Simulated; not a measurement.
# Quasiparticle gap of Selenium (P3_121, 3 atoms a cell), part 2 of 3

How far does one-shot GW move the PBE gap of Selenium (P3_121, 3 atoms a cell)?

PBE, then G0W0 on it, plane waves, PAW. Known limits of the many-body steps: finite bands, screening cutoff and k mesh; no spin-orbit coupling in G0W0.

So far. Step 2 (Bands along the symmetry lines): Over mesh and path the gap is 1.022 eV, from k = (0.500, 0.000, 0.500) to k = (0.333, 0.333, 0.500). The least direct gap found is 1.211 eV, at k = (0.350, 0.300, 0.500).

### 3. G0W0 on the 6×6×4 mesh

G0W0 replaces the xc potential by a self-energy built once from the orbitals of the start. Levels are corrected in the window of bands that the input names, at points of the mesh.

This step: G0W0 on PBE, plane waves, PAW; PAW set soft_1.

File input.yaml:

```yaml
crystal:
  lattice:
    - [4.3662, 0.0, 0.0]
    - [-2.1831, 3.781240118, 0.0]
    - [0.0, 0.0, 4.9536]
  atoms:
    - { symbol: Se, position: [0.2254, 0.0, 0.3333333333] }
    - { symbol: Se, position: [0.0, 0.2254, 0.6666666667] }
    - { symbol: Se, position: [0.7746, 0.7746, 0.0] }
kpoints:
  mp_grid: { grid: [6, 6, 4] }
hamiltonian:
  xc: pbe
  pseudopotentials: { kind: paw, paw: { folder: soft_1 } }
scf:
  occupations: { method: fixed }
gw:
  n_empty_bands: 525
  ecut_chi: 200.0
  qp_bands: [v2, c2]
  qp_kpoints: band_edges
  screening: { model: contour_deformation }
```

Command:

```
dft run input.yaml --threads 3 --pin off --max-ram 92160MiB --backend cuda --events-out ev --progress --plain --runs-dir out --devices 1 --max-vram 13GiB
```

Numbers of over 12 decimals in the logs are rounded to 6 here.

What it wrote:

```text
GPUs: using 1 of 1 available (devices: 1).
[...]
GPU FFT provider: cuFFT
GPU libraries: cuBLAS 13.8.2, cuFFT 12.4.0, cuSOLVER 12.3.4
Crystal: 3 atoms, lattice volume = 81.782 Å³
Basis set: ecut = 420 eV, 1583 PW (Γ)
Bands: 29, of which v1, the nominal top of the filled ones, is band 24 counted from 1 (23 counted from 0)
Symmetry: 6 space group operations
[...]
k-points: 24 of 144 (time reversal used)
[...]
GPU buffer pool allocated for 32400 grid points (all kernels)
[...]
SCF iter   1: F=—  HF=-16407.299670 eV  |F-HF|=—  |Δ(HF+E_count)|=         —  Δρ=2.78e-2  dr2=3.89e-1  ethr=3.10e-3  ⟨swp⟩=4.7  Hψ=2552  notcnv=0  defer=56
[...]
SCF iter   7: F=-16407.227624 eV  HF=-16407.227624 eV  |F-HF|=1.06e-7  |Δ(HF+E_count)|=   5.52e-6  Δρ=1.06e-5  dr2=6.76e-8  ethr=2.08e-10  ⟨swp⟩=7.1  Hψ=3165  notcnv=0
SCF 1 converged in 7 iterations: F = -16407.227624 eV  dr2 = 6.76e-8
[...]
NSCF: frozen V_eff on 24 k-points, pencils in batches of 32, up to order 116
the band table was solved once the SCF had ended and its energy, with any forces and stress, was formed, with the checks that follow a solve (3290 applications of the Hamiltonian). They found nothing against the state; the energy, forces and stress were not computed again (output.eigenvalues in the input reference)
[...]
NSCF: frozen V_eff on 24 k-points
G₀W₀ screening: q 1/24
[... further progress lines ...]
SCF converged after 7 iterations
Free energy (F): -16407.227624 eV
[...]
Internal energy: -16407.227624 eV  (E = F + TS)
E sigma→0 (E₀):  -16407.227624 eV
Fermi energy:    6.527454 eV
[...]
--- Band table (eV; the first three rows and the last of 24) ---
  k-point 0: bands = [... 20 lower, 2.7575, 4.4707, 4.4707, 6.1043, 8.4024, 8.4024, 8.6787, 12.6864, ... 1 higher]
  k-point 1: bands = [... 20 lower, 3.0174, 4.5681, 4.9450, 5.6795, 7.9720, 8.0427, 8.2135, 13.2633, ... 1 higher]
  k-point 2: bands = [... 20 lower, 3.1291, 4.9683, 4.9683, 5.3905, 7.7285, 7.7285, 7.7960, 12.7991, ... 1 higher]
  k-point 23: bands = [... 20 lower, 1.5638, 5.5293, 6.2984, 6.2984, 7.5497, 9.2295, 9.2295, 13.1808, ... 1 higher]
--- G₀W₀: contour deformation, 7 samples at zero and on the imaginary axis and 1 off it, 144 q-points, 525 empty bands' worth ---
  eigenvalues of the whole cell's RPA ε∞ on this k-mesh (on a slab, of 1 + 4πα/V) = 9.1379, 9.1379, 13.7071; static W/v taken at q = 0 is 0.091471
  bands read: the sum over 549 bands ends inside a degenerate multiplet in 1 slot, whose members it reads at an even weight; the widest, k=0: bands 549 to 550 (counted from 1) at 1/2 each
  gw.qp_kpoints: band_edges: 12 of 24 stored k-points solved, in 1 pass; an edge of the gap read off the rows below is read off those points alone
    valence top: of the k-points left out ik 18 came nearest to being solved in a further pass, in band 24 (counted from 1, as in the quasiparticle table): it holds the edge there only if its correction is more favourable than any solved in that band by at least 0.517 eV; those differ by 0.082 eV
    conduction bottom: of the k-points left out ik 4 came nearest to being solved in a further pass, in band 25 (counted from 1, as in the quasiparticle table): it holds the edge there only if its correction is more favourable than any solved in that band by at least 0.461 eV; those differ by 0.114 eV
    ik  band        ε_KS         Σx   Σc(E_QP)       V_xc       Z   E_QP_lin       E_QP  E_QP is
     0    23      4.4707   -17.1437     2.5769   -13.9114  0.6812     3.7878     3.8153  root
     0    24      6.1043   -17.6169     1.9015   -15.0073  0.7213     5.3806     5.3962  root
     0    25      8.4024   -10.7755    -4.1858   -15.0568  0.7260     8.4982     8.4979  root
     0    26      8.4024   -10.7755    -4.1858   -15.0568  0.7260     8.4982     8.4979  root
     1    23      4.9450   -17.3243     2.3419   -14.2959  0.7006     4.2367     4.2585  root
     1    24      5.6795   -17.3244     2.0047   -14.6267  0.7145     4.9687     4.9865  root
     1    25      7.9720    -9.9361    -3.8924   -13.8659  0.7449     8.0093     8.0093  root
     1    26      8.0427   -10.6982    -3.9357   -14.6945  0.7315     8.1034     8.1032  root
     2    23      4.9683   -16.8296     2.2433   -13.9286  0.6957     4.2890     4.3107  root
     2    24      5.3905   -17.5456     2.1495   -14.6975  0.7117     4.6736     4.6918  root
     2    25      7.7285    -9.6169    -3.7388   -13.3561  0.7507     7.7290     7.7290  root
     2    26      7.7285    -9.6169    -3.7388   -13.3561  0.7507     7.7290     7.7290  root
     3    23      4.8564   -17.5028     2.0850   -14.7496  0.7046     4.1677     4.1882  root
     3    24      5.9037   -17.4471     1.8969   -14.8532  0.7188     5.1905     5.2067  root
     3    25      8.3164   -10.3536    -4.0235   -14.4373  0.7346     8.3767     8.3765  root
     3    26      8.4130   -10.6555    -4.0808   -14.8075  0.7297     8.4843     8.4841  root
     5    23      5.1219   -16.9064     1.9312   -14.3316  0.7055     4.4600     4.4783  root
     5    24      5.3524   -17.2617     2.0286   -14.5544  0.7106     4.6560     4.6736  root
     5    25      7.9625   -10.4124    -3.7417   -14.1588  0.7415     7.9672     7.9672  root
     5    26      8.1226   -10.4629    -3.8770   -14.3732  0.7351     8.1559     8.1559  root
     7    23      4.7803   -17.2781     1.9403   -14.6833  0.7067     4.1065     4.1258  root
     7    24      5.6021   -17.3934     1.9286   -14.7808  0.7145     4.9005     4.9181  root
     7    25      8.4416   -10.3853    -3.9771   -14.4040  0.7340     8.4831     8.4831  root
     7    26      8.6900   -10.3803    -4.0667   -14.4972  0.7289     8.7402     8.7401  root
     8    23      4.9239   -16.9388     1.9086   -14.3979  0.7048     4.2728     4.2916  root
     8    24      6.0788   -17.4025     1.3764   -15.3654  0.7291     5.4059     5.4180  root
     8    25      8.1259   -10.6792    -3.6568   -14.3180  0.7400     8.1079     8.1079  root
     8    26      8.6983   -10.4704    -4.1011   -14.6270  0.7269     8.7539     8.7538  root
    11    23      4.7347   -17.1772     1.9398   -14.5832  0.7063     4.0612     4.0805  root
    11    24      5.5143   -17.4139     1.9132   -14.8216  0.7136     4.8180     4.8352  root
    11    25      8.4492   -10.2726    -3.9433   -14.2454  0.7365     8.4788     8.4787  root
    11    26      8.8420   -10.3940    -4.0756   -14.5195  0.7259     8.8920     8.8919  root
    13    23      5.1391   -16.7409     1.9381   -14.1443  0.7106     4.4621     4.4806  root
    13    24      6.5275   -17.3066     1.0025   -15.6686  0.7378     5.8828     5.8920  root
    13    25      8.1701   -11.7054    -3.8538   -15.6081  0.7286     8.2190     8.2189  root
    13    26      9.2324   -10.8652    -4.0953   -14.9600  0.7154     9.2319     9.2319  root
    16    23      5.3577   -16.6564     1.5242   -14.5277  0.7126     4.7399     4.7532  root
    16    24      5.4163   -17.2315     1.9104   -14.6366  0.7134     4.7144     4.7317  root
    16    25      8.0165   -10.8523    -3.7795   -14.6576  0.7370     8.0423     8.0423  root
    16    26      8.7737   -10.9386    -4.0643   -15.0340  0.7190     8.8047     8.8047  root
    19    23      5.3862   -17.0351     1.7596   -14.6097  0.7162     4.7046     4.7204  root
    19    24      6.2805   -17.1835     1.0827   -15.4743  0.7338     5.6443     5.6541  root
    19    25      8.0144   -11.7740    -3.6857   -15.4810  0.7333     8.0356     8.0356  root
    19    26      9.1100   -10.7392    -4.1772   -14.9656  0.7160     9.1593     9.1591  root
    23    23      6.2984   -17.4559     1.2317   -15.5637  0.7327     5.6267     5.6379  root
    23    24      6.2984   -17.4559     1.2317   -15.5637  0.7327     5.6267     5.6379  root
    23    25      7.5497   -11.3279    -3.6751   -15.0623  0.7429     7.6090     7.6089  root
    23    26      9.2295   -10.7515    -4.3052   -15.1531  0.7112     9.3261     9.3258  root
```

Run time: 64 s. Hardware: 1 × NVIDIA H100 80GB HBM3 (shared by 6 runs) with 3 threads of AMD EPYC 7R13 (Zen 3), shared host; peak memory 2.5 GiB; 1.8 min of CPU time.

This step gave:

```
bands summed                                    : 549
RPA ε∞ on this mesh (eigenvalues)               : 9.138, 9.138, 13.71
plane waves in the screening matrix             : 539
q-points in the mesh                            : 144
G0W0 gap over the corrected points              : 1.717 eV
k of the valence top                            : 0, -0.5, -0.5
k of the conduction bottom                      : 0.3333, 0.3333, -0.5
starting gap on the mesh                        : 1.022 eV
Z at the valence top                            : 0.7378
Z at the conduction bottom                      : 0.7429
least direct G0W0 gap over the corrected points : 1.971 eV
```

Over 12 of 24 irreducible mesh points the G0W0 gap is 1.717 eV, from k = (0.000, -0.500, -0.500) to k = (0.333, 0.333, -0.500). The PBE gap of this run on the mesh is 1.022 eV. The two states that bound the G0W0 gap lie that far apart at the start, so the correction of the gap is 1.717 − 1.022 = +0.695 eV. The start of this run differs from the step before in mesh (6×6×6 and 6×6×4).

Labels follow the order of the start: v1 is the top filled band, c1 the lowest empty one; levels that stay degenerate share a row, the window can cut a multiplet, doubted levels are not marked in this list, bands outside the window were not corrected, and the list may be a part of the corrected levels. The levels before and after the correction (eV, zero at the valence-band top of each column):

```
           conduction bottom  valence top
Kohn-Sham               1.02         0.00
     G0W0               1.72         0.00
```

```
                              level  occupation  energy (eV)
Kohn-Sham          (0 -0.5 -0.5) v2           2       -1.388
Kohn-Sham          (0 -0.5 -0.5) v1           2        0.000
Kohn-Sham          (0 -0.5 -0.5) c1           0        1.643
Kohn-Sham          (0 -0.5 -0.5) c2           0        2.705
Kohn-Sham  (0.333 0.333 -0.5) v2-v1           2       -0.229
Kohn-Sham     (0.333 0.333 -0.5) c1           0        1.022
Kohn-Sham     (0.333 0.333 -0.5) c2           0        2.702
     G0W0          (0 -0.5 -0.5) v2           2       -1.411
     G0W0          (0 -0.5 -0.5) v1           2        0.000
     G0W0          (0 -0.5 -0.5) c1           0        2.327
     G0W0          (0 -0.5 -0.5) c2           0        3.340
     G0W0  (0.333 0.333 -0.5) v2-v1           2       -0.254
     G0W0     (0.333 0.333 -0.5) c1           0        1.717
     G0W0     (0.333 0.333 -0.5) c2           0        3.434
```

The parts of the quasiparticle energy for the two states that bound the G0W0 gap, in eV on the run's own scale (QP = start + Σx + Σc − Vxc, with Σc at the quasiparticle energy):

```
             edge                        k  band  start       Σx      Σc      Vxc      Z     QP
      valence top  (0.000, -0.500, -0.500)    24  6.527  −17.307   1.002  −15.669  0.738  5.892
conduction bottom   (0.333, 0.333, -0.500)    25  7.550  −11.328  −3.675  −15.062  0.743  7.609
```

### 4. Spin-orbit coupling

This run has two-component orbitals with spin-orbit coupling.

This step: DFT, PBE with spin-orbit coupling, plane waves, PAW; PAW set soft_1.

File input.yaml:

```yaml
crystal:
  lattice:
    - [4.3662, 0.0, 0.0]
    - [-2.1831, 3.781240118, 0.0]
    - [0.0, 0.0, 4.9536]
  atoms:
    - { symbol: Se, position: [0.2254, 0.0, 0.3333333333] }
    - { symbol: Se, position: [0.0, 0.2254, 0.6666666667] }
    - { symbol: Se, position: [0.7746, 0.7746, 0.0] }
kpoints:
  mp_grid: { grid: [6, 6, 6] }
  band_path:
    path:
      - [0.0, 0.0, 0.0]
      - [0.5, 0.0, 0.0]
      - [0.33333333, 0.33333333, 0.0]
      - [0.0, 0.0, 0.5]
      - [0.5, 0.0, 0.5]
      - [0.33333333, 0.33333333, 0.5]
      - [0.349999997, 0.299999997, 0.5]
    npoints: 1
hamiltonian:
  xc: pbe
  pseudopotentials: { kind: paw_fr, paw: { folder: soft_1 } }
scf:
  occupations: { method: fermi_dirac, width: 0.02 }
  n_extra_bands: 10
magnetization:
  noncollinear: true
  spin_orbit: true
output:
  eigenvalues: true
  forces: true
  stress: true
```

What it wrote:

```text
[...]
GPUs: using 1 of 1 available (devices: 1).
[...]
non-collinear run that drives no moment, with spin-orbit: no starting moment large enough to seed its density (crystal.atoms[].spin), no starting occupations that ask for one, no magnetisation constraint and no magnetic field, so the semilocal B_xc is pinned to zero
[...]
GPU FFT provider: cuFFT
GPU libraries: cuBLAS 13.8.2, cuFFT 12.4.0, cuSOLVER 12.3.4
Crystal: 3 atoms, lattice volume = 81.782 Å³
Basis set: ecut = 420 eV, 1583 PW (Γ), exchange–correlation on 60×60×72 points (8 copies of the dense FFT grid, shifted against one another)
Bands: 58, of which v1, the nominal top of the filled ones, is band 48 counted from 1 (47 counted from 0)
Symmetry: 6 space group operations + 6 with time reversal
[...]
k-points: 34 of 216 (time reversal used)
Projection manifold: j_resolved (fully-relativistic pseudo-atomic orbitals)
[...]
GPU buffer pool allocated for 32400 grid points (all kernels)
[...]
SCF iter   1: F=—  HF=-16407.800403 eV  |F-HF|=—  |Δ(HF+E_count)|=         —  Δρ=2.79e-2  dr2=3.93e-1  dr2_m=0.00e0 (ungated)  ethr=3.10e-3  |M|=0.00e0 ∫|m|=0.00e0 μB  |m|>n=0.0e0 m-floor=0.0e0 τ_xc=0.0e0  β_m=0.30  ⟨swp⟩=10.3  Hψ=9506  notcnv=0
[...]
spin=Noncollinear: Resta preconditioning applied to the charge; magnetization (m_x, m_y, m_z) channels mix plain (no charge-response kernel on spin).
SCF iter   2: F=—  HF=-16407.761405 eV  |F-HF|=—  |Δ(HF+E_count)|=   3.90e-2  Δρ=2.02e-2  dr2=2.08e-1  dr2_m=0.00e0 (ungated)  ethr=8.18e-4  |M|=0.00e0 ∫|m|=0.00e0 μB  |m|>n=0.0e0 m-floor=0.0e0 τ_xc=0.0e0  β_m=0.65  ⟨swp⟩=2.0  Hψ=2437  notcnv=0  defer=52
[...]
SCF iter   7: F=-16407.729099 eV  HF=-16407.729098 eV  |F-HF|=2.38e-7  |Δ(HF+E_count)|=   1.05e-5  Δρ=1.10e-5  dr2=8.83e-8  dr2_m=0.00e0 (ungated)  ethr=2.08e-10  |M|=0.00e0 ∫|m|=0.00e0 μB  |m|>n=0.0e0 m-floor=0.0e0 τ_xc=0.0e0  ⟨swp⟩=8.4  Hψ=9560  notcnv=0
SCF 1 converged in 7 iterations: F = -16407.729099 eV  dr2 = 8.83e-8
[...]
SCF converged after 7 iterations
Magnetization: |M| = 0.0000 μB,  M = (+0.0000, +0.0000, +0.0000) μB
Absolute magnetization: 0.0000 μB (∫|m|)
  site 0: m = (+0.0000, +0.0000, +0.0000) μB, |m| = 0.0000 μB  (R = 0.98 Å)
  site 1: m = (+0.0000, +0.0000, +0.0000) μB, |m| = 0.0000 μB  (R = 0.98 Å)
  site 2: m = (+0.0000, +0.0000, +0.0000) μB, |m| = 0.0000 μB  (R = 0.98 Å)
Free energy (F): -16407.729099 eV
[...]
Internal energy: -16407.729099 eV  (E = F + TS)
E sigma→0 (E₀):  -16407.729099 eV
Fermi energy:    7.048029 eV
[...]
--- Forces (eV/Å), atoms counted from 1 ---
  atom   1  Se     0.41314370    -0.00000000     0.00000000
  atom   2  Se    -0.20657185     0.35779294    -0.00000000
  atom   3  Se    -0.20657185    -0.35779294    -0.00000000
  max |Σ_I F_I| component: 5.55e-17 eV/Å
--- Stress (GPa, compression-positive) ---
        2.245814       0.000000      -0.000000
        0.000000       2.245814       0.000000
       -0.000000       0.000000       4.046667
  P = ⅓ Tr σ = 2.8461 GPa (28.461 kbar)
--- Band table (eV; the first three rows and the last of 34) ---
  k-point 0: bands = [... 44 lower, 4.4812, 4.4812, 6.0980, 6.0980, 8.3293, 8.3293, 8.4616, 8.4616, ... 6 higher]
  k-point 1: bands = [... 44 lower, 4.6931, 4.7703, 5.8939, 5.8968, 8.1019, 8.1533, 8.2025, 8.2764, ... 6 higher]
  k-point 2: bands = [... 44 lower, 5.1258, 5.1943, 5.4117, 5.4381, 7.7395, 7.8225, 7.8791, 7.9638, ... 6 higher]
  k-point 33: bands = [... 44 lower, 6.2128, 6.2128, 6.3943, 6.4209, 7.5477, 7.5477, 9.1623, 9.1892, ... 6 higher]
```

It took 11 s on 1 × NVIDIA H100 80GB HBM3 (shared by 6 runs) with 3 threads; peak memory 0.99 GiB; 10 s of CPU time.

This step gave:

```yaml
pressure: 2.846 GPa
gap: 1.007 eV
valence_top_at: L
conduction_bottom_at: H
least_direct_gap: 1.127 eV
```

Over mesh and listed points the gap is 1.007 eV, from k = (0.500, 0.000, 0.500) to k = (0.333, 0.333, 0.500). The least direct gap found is 1.127 eV, at k = (0.333, 0.333, 0.500). PBE+SOC against PBE: 1.007 − 1.022 = −0.015 eV, with the same mesh, set of files (read in its fully relativistic form for the spin-orbit run) and cutoff, and both edges at the same k points. The spin-orbit run sees mesh and listed points alone, so its gap is an upper bound: the coupling can move an edge off these points, the more so as this crystal has no centre of inversion, and the change over the zone, its sign included where it is small, is not known.

(Continued in part 3 of 3.)

[Paths, hosts, dates, memory and timing lines, banners, echoed tables and standing remarks are left out of the program output.]

[Logs are printed without paths, hosts, clocks, repeated set-up lines and the standing remarks that a program may print on its own settings, such as how far it seeks lower states.]

[Runs of the session that timed out or met a known fault of the program may be left out.]

[Cells called generated may have been cut or substituted from an entry of the Crystallography Open Database or the Materials Project.]

[Hosts, paths, dates, database ids (printed as entryN), source tags and the programs' standing remarks are cut or masked in the printed files.]

[Where an RPA ε∞ is given, it is that of the G0W0 mesh and is not shown converged in it. Names of k-points follow the symmetry that the program found, which can be lower than the space group named. Band edges on a path are those of the sampled points; other points can move an edge, and change direct to indirect where valleys lie close.]

[Hybrid gaps are those of their k-mesh and are not shown converged in it.]
